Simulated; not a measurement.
# Collinear magnetic orders of VF3, part 2 of 2

Aim: find out whether VF3 carries moments, and which collinear order costs least.

Plane-wave spin-polarised DFT; first run at PBEsol with U = 3.2 eV on V d; each input names its own settings.

So far, largest site moment (μB): step 2 (order 1, typed as ferro ++) 1.56; step 3 (start 2: antiferro +−) 1.54.

## 4. Run 3 (antiferro q=(0,1/2,1/2) +−−+)

Level of this step: PBEsol with U = 3.2 eV on V d; plane-wave spin-polarised DFT, collinear, default PAW files, self-consistent single point.

Wavevectors q are in fractions of the reciprocal vectors of the first cell as typed.

To compare like with like, the orbital state of the lowest run so far is carried over.

The cell is doubled to 16 atoms to hold this order.

Contents of input.yaml:

```yaml
crystal:
  lattice:
    - [4.4941832186, -2.6006144882, 0.0]
    - [8.9883664372, 5.2012289764, 0.0]
    - [1.4449045944, 2.6006144882, 4.576726552]
  atoms:
    - { symbol: V, position: [0.0, 0.0, 0.5], spin: 2.0 }
    - { symbol: V, position: [0.0, 0.5, 0.5], spin: -2.0 }
    - { symbol: V, position: [0.5, 0.0, 0.0], spin: -2.0 }
    - { symbol: V, position: [0.5, 0.5, 0.0], spin: 2.0 }
    - { symbol: F, position: [0.639458, 0.2509805, 0.239415] }
    - { symbol: F, position: [0.639458, 0.7509805, 0.239415] }
    - { symbol: F, position: [0.126274, 0.061863, 0.75] }
    - { symbol: F, position: [0.126274, 0.561863, 0.75] }
    - { symbol: F, position: [0.258624, 0.0499785, 0.260585] }
    - { symbol: F, position: [0.258624, 0.5499785, 0.260585] }
    - { symbol: F, position: [0.360542, 0.7490195, 0.760585] }
    - { symbol: F, position: [0.360542, 0.2490195, 0.760585] }
    - { symbol: F, position: [0.873726, 0.938137, 0.25] }
    - { symbol: F, position: [0.873726, 0.438137, 0.25] }
    - { symbol: F, position: [0.741376, 0.9500215, 0.739415] }
    - { symbol: F, position: [0.741376, 0.4500215, 0.739415] }
magnetization:
  spin_polarized: true
kpoints:
  mp_grid: { grid: [6, 3, 6] }
hamiltonian:
  xc: pbesol
  hubbard:
    occupation_matrices:
      a0_more:
        matrix:
          - [0.1406, -0.0564, 0.0782, 0.0426, -0.0948]
          - [-0.0564, 0.559, -0.0276, 0.2033, 0.327]
          - [0.0782, -0.0276, 0.5101, 0.3224, -0.1959]
          - [0.0426, 0.2033, 0.3224, 0.6855, 0.0004]
          - [-0.0948, 0.327, -0.1959, 0.0004, 0.6037]
      a0_less:
        matrix:
          - [0.0803, 0.0004, 0.0011, -0.0021, 0.0041]
          - [0.0004, 0.1328, 0.0015, -0.0257, -0.0424]
          - [0.0011, 0.0015, 0.1344, -0.037, 0.0278]
          - [-0.0021, -0.0257, -0.037, 0.0913, 0.0011]
          - [0.0041, -0.0424, 0.0278, 0.0011, 0.0985]
      a1_more:
        matrix:
          - [0.1406, -0.0564, -0.0782, 0.0426, 0.0948]
          - [-0.0564, 0.559, 0.0276, 0.2033, -0.327]
          - [-0.0782, 0.0276, 0.5101, -0.3224, -0.1959]
          - [0.0426, 0.2033, -0.3224, 0.6855, -0.0004]
          - [0.0948, -0.327, -0.1959, -0.0004, 0.6037]
      a1_less:
        matrix:
          - [0.0803, 0.0004, -0.0011, -0.0021, -0.0041]
          - [0.0004, 0.1328, -0.0015, -0.0257, 0.0424]
          - [-0.0011, -0.0015, 0.1344, 0.037, 0.0278]
          - [-0.0021, -0.0257, 0.037, 0.0913, -0.0011]
          - [-0.0041, 0.0424, 0.0278, -0.0011, 0.0985]
    sites:
      - { site: 0, l: d, u_eff: 3.2, starting_ns: [{ spin: up, occupation_matrix: a0_more }, { spin: down, occupation_matrix: a0_less }] }
      - { site: 1, l: d, u_eff: 3.2, starting_ns: [{ spin: up, occupation_matrix: a0_less }, { spin: down, occupation_matrix: a0_more }] }
      - { site: 2, l: d, u_eff: 3.2, starting_ns: [{ spin: up, occupation_matrix: a1_less }, { spin: down, occupation_matrix: a1_more }] }
      - { site: 3, l: d, u_eff: 3.2, starting_ns: [{ spin: up, occupation_matrix: a1_more }, { spin: down, occupation_matrix: a1_less }] }
    projectors: ortho-atomic
scf:
  occupations: { method: fermi_dirac, width: 0.1 }
  lower_state_search: "off"
checkpoint:
  write: ground.run
  compress: false
  write_wavefunctions: false
  write_every: 100000
```

The run is started by

```console
$ dft run input.yaml --threads 4 --pin off --max-ram 8192MiB --backend cpu --events-out ev --progress --plain --runs-dir out
```

Numbers of over 12 decimals in the logs are rounded to 6 here.

The log of the run:

```text
[...]
Crystal: 16 atoms, lattice volume = 213.964 Å³
Basis set: ecut = 420 eV, 4209 PW (Γ)
Bands: 88, of which v1, the nominal top of the filled ones, is band 68 counted from 1 (67 counted from 0)
Symmetry: 2 space group operations
[...]
k-points: 56 of 108
[...]
Starting moments: Σ|m| = 8 μB on 4 of 16 sites
[...]
Free energy (F): -21151.087691 eV
[...]
Internal energy: -21151.087604 eV  (E = F + TS)
E sigma→0 (E₀):  -21151.087647 eV
Entropy (-TS):   -0.000087 eV (-0.005 meV/atom)
Fermi energy:    4.552554 eV
[...]
--- Specified on-site occupations, and those of the state reported ---
  electrons in the specified blocks: 12.1448 specified, 12.1424 found
[...]
Occupation matrices written to <dir>
[key lines of the parts left out:]
SCF converged after 23 iterations
Magnetization: 0.0000 μB (68.0000 up, 68.0000 down)
```

Elapsed: 44 s, on 4 threads of Arm Neoverse V1, shared host; peak memory 1.9 GiB; 2.9 min of CPU time.

Site moment by atom:

| atom | site moment (μB) |
| --- | --- |
| V1 | 1.55 |
| V2 | -1.55 |
| V3 | -1.55 |
| V4 | 1.55 |
| F5 | 0.00 |
| F6 | 0.00 |
| F7 | 0.00 |
| F8 | 0.00 |
| F9 | 0.00 |
| F10 | 0.00 |
| F11 | 0.00 |
| F12 | 0.00 |
| F13 | 0.00 |
| F14 | 0.00 |
| F15 | 0.00 |
| F16 | 0.00 |

The run ends antiferromagnetic, with moments up to 1.55 μB, 1.22 meV an atom above the first run in free energy.

## 5. Start 4: antiferro q=(1/2,1/2,1/2) +−+−

The density is converged from the given moments; the state reached depends on that start.

The shells start from the occupation matrices of the lowest run so far, in the hope that the orders share one orbital state.

This order needs a doubled cell of 16 atoms.

This run holds the same structure in another cell (a 5.192 → 10.385 Å, b 10.385 → 8.988 Å, α 62.1 → 74.7°, β 90.5 → 62.1°, γ 60.1 → 30.1°).

Contents of input.yaml:

```yaml
crystal:
  lattice:
    - [8.9883664372, -5.2012289764, 0.0]
    - [8.9883664372, 0.0, 0.0]
    - [1.4449045944, -2.6006144882, 4.576726552]
  atoms:
    - { symbol: V, position: [0.5, 0.5, 0.5], spin: 2.0 }
    - { symbol: V, position: [0.0, 0.5, 0.5], spin: -2.0 }
    - { symbol: V, position: [0.25, 0.0, 0.0], spin: 2.0 }
    - { symbol: V, position: [0.75, 0.0, 0.0], spin: -2.0 }
    - { symbol: F, position: [0.8293335, 0.741376, 0.239415] }
    - { symbol: F, position: [0.3293335, 0.741376, 0.239415] }
    - { symbol: F, position: [0.251274, 0.873726, 0.75] }
    - { symbol: F, position: [0.751274, 0.873726, 0.75] }
    - { symbol: F, position: [0.8187485, 0.360542, 0.260585] }
    - { symbol: F, position: [0.3187485, 0.360542, 0.260585] }
    - { symbol: F, position: [0.6706665, 0.258624, 0.760585] }
    - { symbol: F, position: [0.1706665, 0.258624, 0.760585] }
    - { symbol: F, position: [0.248726, 0.126274, 0.25] }
    - { symbol: F, position: [0.748726, 0.126274, 0.25] }
    - { symbol: F, position: [0.6812515, 0.639458, 0.739415] }
    - { symbol: F, position: [0.1812515, 0.639458, 0.739415] }
magnetization:
  spin_polarized: true
kpoints:
  mp_grid: { grid: [3, 6, 6] }
hamiltonian:
  xc: pbesol
  hubbard:
    occupation_matrices:
      a0_more:
        matrix:
          - [0.1406, -0.0564, 0.0782, 0.0426, -0.0948]
          - [-0.0564, 0.559, -0.0276, 0.2033, 0.327]
          - [0.0782, -0.0276, 0.5101, 0.3224, -0.1959]
          - [0.0426, 0.2033, 0.3224, 0.6855, 0.0004]
          - [-0.0948, 0.327, -0.1959, 0.0004, 0.6037]
      a0_less:
        matrix:
          - [0.0803, 0.0004, 0.0011, -0.0021, 0.0041]
          - [0.0004, 0.1328, 0.0015, -0.0257, -0.0424]
          - [0.0011, 0.0015, 0.1344, -0.037, 0.0278]
          - [-0.0021, -0.0257, -0.037, 0.0913, 0.0011]
          - [0.0041, -0.0424, 0.0278, 0.0011, 0.0985]
      a1_more:
        matrix:
          - [0.1406, -0.0564, -0.0782, 0.0426, 0.0948]
          - [-0.0564, 0.559, 0.0276, 0.2033, -0.327]
          - [-0.0782, 0.0276, 0.5101, -0.3224, -0.1959]
          - [0.0426, 0.2033, -0.3224, 0.6855, -0.0004]
          - [0.0948, -0.327, -0.1959, -0.0004, 0.6037]
      a1_less:
        matrix:
          - [0.0803, 0.0004, -0.0011, -0.0021, -0.0041]
          - [0.0004, 0.1328, -0.0015, -0.0257, 0.0424]
          - [-0.0011, -0.0015, 0.1344, 0.037, 0.0278]
          - [-0.0021, -0.0257, 0.037, 0.0913, -0.0011]
          - [-0.0041, 0.0424, 0.0278, -0.0011, 0.0985]
    sites:
      - { site: 0, l: d, u_eff: 3.2, starting_ns: [{ spin: up, occupation_matrix: a0_more }, { spin: down, occupation_matrix: a0_less }] }
      - { site: 1, l: d, u_eff: 3.2, starting_ns: [{ spin: up, occupation_matrix: a0_less }, { spin: down, occupation_matrix: a0_more }] }
      - { site: 2, l: d, u_eff: 3.2, starting_ns: [{ spin: up, occupation_matrix: a1_more }, { spin: down, occupation_matrix: a1_less }] }
      - { site: 3, l: d, u_eff: 3.2, starting_ns: [{ spin: up, occupation_matrix: a1_less }, { spin: down, occupation_matrix: a1_more }] }
    projectors: ortho-atomic
scf:
  occupations: { method: fermi_dirac, width: 0.1 }
  lower_state_search: "off"
checkpoint:
  write: ground.run
  compress: false
  write_wavefunctions: false
  write_every: 100000
```

The log of the run:

```text
[...]
Crystal: 16 atoms, lattice volume = 213.964 Å³
Basis set: ecut = 420 eV, 4193 PW (Γ)
Bands: 88, of which v1, the nominal top of the filled ones, is band 68 counted from 1 (67 counted from 0)
Symmetry: 2 space group operations
[...]
k-points: 34 of 108 (time reversal used)
[...]
Starting moments: Σ|m| = 8 μB on 4 of 16 sites
[...]
Free energy (F): -21151.091762 eV
[...]
Internal energy: -21151.091650 eV  (E = F + TS)
E sigma→0 (E₀):  -21151.091706 eV
Entropy (-TS):   -0.000112 eV (-0.007 meV/atom)
Fermi energy:    4.553101 eV
[...]
--- Specified on-site occupations, and those of the state reported ---
  electrons in the specified blocks: 12.1448 specified, 12.1424 found
[...]
Occupation matrices written to <dir>
[key lines of the parts left out:]
SCF converged after 23 iterations
Magnetization: 0.0000 μB (68.0000 up, 68.0000 down)
```

Run time: 47 s. Hardware: 4 threads; peak memory 1.4 GiB; 3.1 min of CPU time.

The run ends antiferromagnetic, with moments up to 1.55 μB, 0.971 meV an atom above the first run in free energy.

## 6. The states side by side

Lowest of the starts tried; no proof of the ground state. Ranking, by row:

| typed order | final state | order kept | energy over the lowest (meV an atom) | energy (meV a magnetic atom) | largest moment (μB) | net moment (μB a cell) | atoms |
| --- | --- | --- | --- | --- | --- | --- | --- |
| ferro ++ | ferromagnetic | yes | 0 | 0 | 1.565 | 4 | 8 |
| antiferro q=(1/2,1/2,1/2) +-+- | antiferromagnetic | yes | 0.971 | 3.882 | 1.552 | 0 | 16 |
| antiferro q=(0,1/2,1/2) +--+ | antiferromagnetic | yes | 1.225 | 4.9 | 1.549 | 0 | 16 |
| antiferro +- | antiferromagnetic | yes | 1.684 | 6.736 | 1.541 | 0 | 8 |

## 7. Check by the couplings

Couplings from a run on the lowest state (constrained moments), the nearest shells, then any above a tenth of the largest J:

| pair | distance (Å) | mean J (meV) | range within the shell (meV) |
| --- | --- | --- | --- |
| V–V | 3.75 | 0.979 | 0 |
| V–V | 3.78 | 0.821 | 0 |
| V–V | 5.19 | -0.00809 | 0.0066 |
| V–V | 5.20 | -0.00939 | 0 |
| V–V | 5.46 | -0.00209 | 0 |
| V–V | 5.50 | 0.00205 | 0 |
| V–V | 6.41 | 3.4e-4 | 0 |
| V–V | 6.44 | 1.0e-4 | 0 |

With E = −Σ J e·e over ordered pairs, summed pair by pair out to 11.81 Å, the orders cost (meV a magnetic atom):

| typed order | self-consistent | from the couplings |
| --- | --- | --- |
| ferro ++ | 0.0 | 0.0 |
| antiferro q=(1/2,1/2,1/2) +-+- | 3.9 | 5.4 |
| antiferro q=(0,1/2,1/2) +--+ | 4.9 | 7.1 |
| antiferro +- | 6.7 | 10.5 |

## 8. Summary of results

```json
{"lowest state found": "ferromagnetic (typed ferro ++)", "largest site moment in that state": "1.56 μB", "net moment a cell in that state": "4 μB", "next state": "antiferromagnetic, 3.88 meV a magnetic atom higher"}
```

What this shows: Of the runs that finished, the ferromagnetic state from the start «ferro ++» lies lowest, with moments up to 1.56 μB, 3.9 meV a magnetic atom below the next, an antiferromagnetic state. The moments on V change by no more than 2 % between the orders, so they keep their size. The couplings rank the orders as the self-consistent runs do; the largest miss is 3.77 meV, on an order at 6.74 meV.

**Limits.** Only 4 distinct end states were reached, which is no proof of the ground state: further patterns and wavevectors are not in the ranking. The cell is a computed entry of a database, at its computed volume; whether it is the phase that this substance takes at low temperature was not checked, so the results belong to this structure alone.

[Logs and program files are shortened in this print: banners, set-up blocks, solver, clock and traceback lines can be left out without a mark of their own.]

[Logs are printed without paths, hosts, clocks, repeated set-up lines and the standing remarks that a program may print on its own settings, such as how far it seeks lower states.]

[Hosts, paths, dates, database ids (printed as entryN), source tags and the programs' standing remarks are cut or masked in the printed files.]

[Where a cell is said to come from a database of computed structures, the database is the Materials Project.]
